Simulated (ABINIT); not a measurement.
# KBr (Pm-3m): G0W0 with ABINIT, start to end, part 3 of 3

Wanted: ground state, empty states, screening and self-energy for KBr (Pm-3m).

ABINIT 10.8.3; LDA and many-body steps on it, plane waves. Known limits of the many-body steps: not at the basis limit; no spin-orbit coupling; coarse k mesh.

So far. Step 4 (Empty states on the mesh, 2×2×2 mesh, 55 bands): On this mesh the gap is 3.473 eV. Step 5 (Screening, 2×2×2 mesh, 51 bands, screening to 106.1 eV): Local fields lower ε∞ by 15 %. On a Γ-centred mesh this coarse the value itself is usually too large, while a short band sum pulls it down.

### Step 6. Self-energy, 2×2×2 mesh, 51 bands, screening to 106.1 eV

The self-energy is evaluated for the states that the input lists, and the levels follow from it, in one-shot runs by the linearised quasiparticle equation.

This step: G0W0 on LDA, plane waves, norm-conserving pseudopotentials.

The input, run.abi:

```
acell 3*1.0 Angstrom
rprim 
  4.043499000000 0.000000000000 0.000000000000
  0.000000000000 4.043499000000 0.000000000000
  0.000000000000 0.000000000000 4.043499000000
ntypat 2
znucl 19 35
natom 2
typat 1 2
xred 
  0.000000000000 0.000000000000 0.000000000000
  0.500000000000 0.500000000000 0.500000000000
pp_dirpath "pseudos"
pseudos "K.upf, Br.upf"
ecut 32
ngkpt 2 2 2
nshiftk 1
shiftk 0 0 0
kptopt 1
chksymbreak 0
istwfk *1
occopt 1
irdwfk 1
optdriver 4
nband 51
gwcalctyp 0
ecutsigx 32
symsigma 1
nkptgw 2
kptgw 
  0.5000000000 0.5000000000 0.0000000000
  0.0000000000 0.0000000000 0.0000000000
bdgw 
  6 10
  6 11
ecuteps 3.9
irdscr 1
ppmodel 1
indata_prefix "in"
outdata_prefix "out"
tmpdata_prefix "tmp"
```

The run is started by

```sh
$ OMP_NUM_THREADS=1 mpirun -n 4 abinit run.abi > log
```

Numbers of over 12 decimals in the logs are rounded to 6 here.

Output:

```text
.Version 10.8.3 of ABINIT. v10.8.2 released Aug 2026.

 Symmetries : space group Pm -3 m (#221); Bravais cP (primitive cubic)
[... echo of the input left out ...]
== DATASET  1 ==================================================================
-   mpi_nproc: 4, omp_nthreads: 1 (-1 if OMP is not activated)

--- !DatasetInfo
iteration_state: {dtset: 1, }
dimensions: {natom: 2, nkpt: 4, mband: 51, nsppol: 1, nspinor: 1, nspden: 1, mpw: 3900, }
cutoff_energies: {ecut:  32.0, pawecutdg:  -1.0, }
electrons: {nelect:   1.60000000E+01, charge:   0.00000000E+00, occopt:   1.00000000E+00, tsmear:   1.00000000E-02, }

 SIGMA: Calculation of the GW corrections

 Based on a program developped by R.W. Godby, V. Olevano, G. Onida, and L. Reining.
 Incorporated in ABINIT by V. Olevano, G.-M. Rignanese, and M. Torrent.
.Using double precision arithmetic ; gwpc =  8

[... cell and pseudopotentials left out ...]
--------------------------------------------------------------------------------

 ==== K-mesh for the wavefunctions ====
 Number of points in the irreducible wedge :     4
[... list of points left out ...]
 Together with 48 symmetry operations and time-reversal symmetry
 yields     8 points in the full Brillouin Zone.

 ==== Q-mesh for screening function ====
 Number of points in the irreducible wedge :     4
[... list of points left out ...]
 Together with 48 symmetry operations and time-reversal symmetry
 yields     8 points in the full Brillouin Zone.

 vcoul_init : cutoff-mode = AUXILIARY_FUNCTION
 q-points for optical limit:   1
     1)      0.000010    0.000020    0.000030
 setmesh: FFT mesh size selected  =    40x   40x   40
          total number of points  =        64000

 Number of electrons calculated from density =   16.0000; Expected =   16.0000
 average of density, n =  0.035863
 r_s =    1.8811
 omega_plasma =   18.2676 [eV]

 === KS Band Gaps ===
  >>>> For spin  1
   Minimum direct gap =   3.7415 [eV], located at k-point      :   0.0000  0.0000  0.0000
   Fundamental gap    =   3.4734 [eV], Top of valence bands at :   0.5000  0.5000  0.0000
                                       Bottom of conduction at :   0.0000  0.0000  0.0000
 SIGMA fundamental parameters:
 PLASMON POLE MODEL  1
 number of plane-waves for SigmaX                 3887
 number of plane-waves for SigmaC and W            171
 number of plane-waves for wavefunctions          3887
 number of bands                                    51
 number of independent spin polarizations            1
 number of spinorial components                      1
 number of k-points in IBZ                           4
 number of q-points in IBZ                           4
 number of symmetry operations                      48
 number of k-points in BZ                            8
 number of q-points in BZ                            8
 number of frequencies for dSigma/dE                 9
 frequency step for dSigma/dE [eV]                0.25
 number of omega for Sigma on real axis              0
 max omega for Sigma on real axis  [eV]           0.00
 zcut for avoiding poles [eV]                     0.10

 EPSILON^-1 parameters (SCR file):
 dimension of the eps^-1 matrix on file            171
 dimension of the eps^-1 matrix used               171
 number of plane-waves for wavefunctions          3887
 number of bands                                    51
 number of q-points in IBZ                           4
 number of frequencies                               2
 number of real frequencies                          1
 number of imag frequencies                          1

 matrix elements of self-energy operator (all in [eV])

 Perturbative Calculation

--- !SelfEnergy_ee
iteration_state: {dtset: 1, }
kpoint     : [   0.500,    0.500,    0.000, ]
spin       : 1
KS_gap     :    4.912
QP_gap     :    7.296
Delta_QP_KS:    2.384
data: !SigmaeeData |
     Band     E0 <VxcDFT>   SigX SigC(E0)      Z dSigC/dE  Sig(E)    E-E0       E
        6  -0.485 -11.786 -15.596   2.382   0.803  -0.245 -12.933  -1.147  -1.632
        7  -0.485 -11.786 -15.596   2.382   0.803  -0.245 -12.933  -1.147  -1.632
        8   0.934 -12.877 -16.623   2.484   0.806  -0.240 -13.894  -1.017  -0.083
        9   5.846  -7.855  -3.158  -3.081   0.846  -0.183  -6.488   1.367   7.213
       10   7.173  -9.021  -3.831  -3.090   0.843  -0.186  -7.250   1.771   8.944

--- !SelfEnergy_ee
iteration_state: {dtset: 1, }
kpoint     : [   0.000,    0.000,    0.000, ]
spin       : 1
KS_gap     :    3.741
QP_gap     :    6.039
Delta_QP_KS:    2.298
data: !SigmaeeData |
     Band     E0 <VxcDFT>   SigX SigC(E0)      Z dSigC/dE  Sig(E)    E-E0       E
        6   0.666 -12.659 -16.413   2.455   0.806  -0.241 -13.706  -1.047  -0.381
        7   0.666 -12.659 -16.413   2.455   0.806  -0.241 -13.706  -1.047  -0.381
        8   0.666 -12.659 -16.413   2.455   0.806  -0.241 -13.706  -1.047  -0.381
        9   4.407  -7.880  -3.262  -3.138   0.845  -0.184  -6.630   1.251   5.658
       10   6.528  -8.328  -3.363  -3.058   0.845  -0.183  -6.716   1.612   8.140
       11   6.528  -8.328  -3.363  -3.058   0.845  -0.183  -6.716   1.612   8.140

== END DATASET(S) ==============================================================
================================================================================

 -outvars: echo values of variables after computation  --------
           etotal      0.0000000000E+00
            nband          51
             nkpt           4
          spgroup         221
 [... the other variables as echoed above ...]

 Calculation completed.
```

It took 3.6 s on 4 MPI ranks of Arm Neoverse V1, shared host; peak memory 0.47 GiB; 14 s of CPU time.

Numbers from this step:

| Property | Result |
| --- | --- |
| G0W0 gap on the points computed | 5.741 eV |
| starting gap on the mesh | 3.473 eV |
| k of the valence top | 0.5, 0.5, 0 |
| k of the conduction bottom | 0, 0, 0 |
| Z at the valence top | 0.806 |
| Z at the conduction bottom | 0.845 |
| least direct G0W0 gap on the computed points | 6.039 eV |

The gap on the mesh goes from 3.47 eV to 5.74 eV, a correction of +2.27 eV.

Limits: finite bands, cutoff and mesh; no spin-orbit coupling; coarse k mesh. v1 is the top filled band, c1 the lowest empty one. The levels before and after the correction (eV, zero at the valence-band top of each column):

|  | conduction bottom | valence top |
| --- | --- | --- |
| Kohn-Sham | 3.47 | 0.00 |
| G0W0 | 5.74 | 0.00 |

|  | level | energy (eV) |
| --- | --- | --- |
| Kohn-Sham | (0.5 0.5 0) v3-v2 | -1.420 |
| Kohn-Sham | (0.5 0.5 0) v1 | 0.000 |
| Kohn-Sham | (0.5 0.5 0) c1 | 4.912 |
| Kohn-Sham | (0.5 0.5 0) c2 | 6.239 |
| Kohn-Sham | Γ v3-v1 | -0.268 |
| Kohn-Sham | Γ c1 | 3.473 |
| Kohn-Sham | Γ c2-c3 | 5.593 |
| G0W0 | (0.5 0.5 0) v3-v2 | -1.549 |
| G0W0 | (0.5 0.5 0) v1 | 0.000 |
| G0W0 | (0.5 0.5 0) c1 | 7.296 |
| G0W0 | (0.5 0.5 0) c2 | 9.027 |
| G0W0 | Γ v3-v1 | -0.298 |
| G0W0 | Γ c1 | 5.741 |
| G0W0 | Γ c2-c3 | 8.223 |

### Step 7. Where the time went

Times are wall times on 4 MPI ranks of Arm Neoverse V1, shared host, good to a factor of about two.

```csv
step,time,share,memory (GiB)
ground state,9 s,20 %,0.29
bands along the symmetry lines,16 s,36 %,0.29
empty states on the mesh,12 s,28 %,0.26
screening,3.3 s,7 %,0.42
self-energy,3.6 s,8 %,0.47
```

### Step 8. Results

| Property | Result |
| --- | --- |
| LDA gap | 3.47 eV, indirect |
| G0W0 gap on the mesh | 5.74 eV |
| GW settings | 2×2×2 mesh, 51 bands, screening to 106.1 eV, Godby-Needs plasmon pole |
| known limits | not at the basis limit; no spin-orbit coupling; coarse k mesh |

In words: G0W0 moves the gap on the mesh from 3.47 eV to 5.74 eV (+2.27 eV), with Z of 0.81 and 0.84 at the edges. Local fields lower the RPA ε∞ on this mesh from 4.42 to 3.76; a Γ-centred mesh this coarse tends to raise both, most where the direct gap is narrow, while a short band sum lowers them. Only 2 of the mesh's irreducible points were corrected, so a valley elsewhere could overtake. Bands and cutoff are finite, so the gap is not at the basis limit. The miss can reach some tenths of an eV and take either sign; the mesh is an error of its own. In the G0W0 run levels were corrected at 2 k points alone, so a gap called «on the mesh» is the least over those, and an edge elsewhere would be missed. The 2×2×2 mesh is coarse for this cell, which bears on the long-range parts of exchange and screening. The many-body steps are scalar-relativistic: spin-orbit coupling is not in them.

[Paths, hosts, dates, memory and timing lines, banners, echoed tables and standing remarks are left out of the program output.]

[Logs are printed without paths, hosts, clocks, repeated set-up lines and the standing remarks that a program may print on its own settings, such as how far it seeks lower states.]

[Runs of the session that timed out or met a known fault of the program may be left out.]

[Hosts, paths, dates, database ids (printed as entryN), source tags and the programs' standing remarks are cut or masked in the printed files.]

[G0W0 gaps are taken among the corrected bands and points alone; a level outside them can change the order at an edge.]

[Where the unnamed code stands beside ABINIT at settings called matched, ABINIT's density can come from a denser mesh and the files from another edition; pairs whose starting gaps differed by over 0.03 eV were left out, so agreement reads better than it is.]
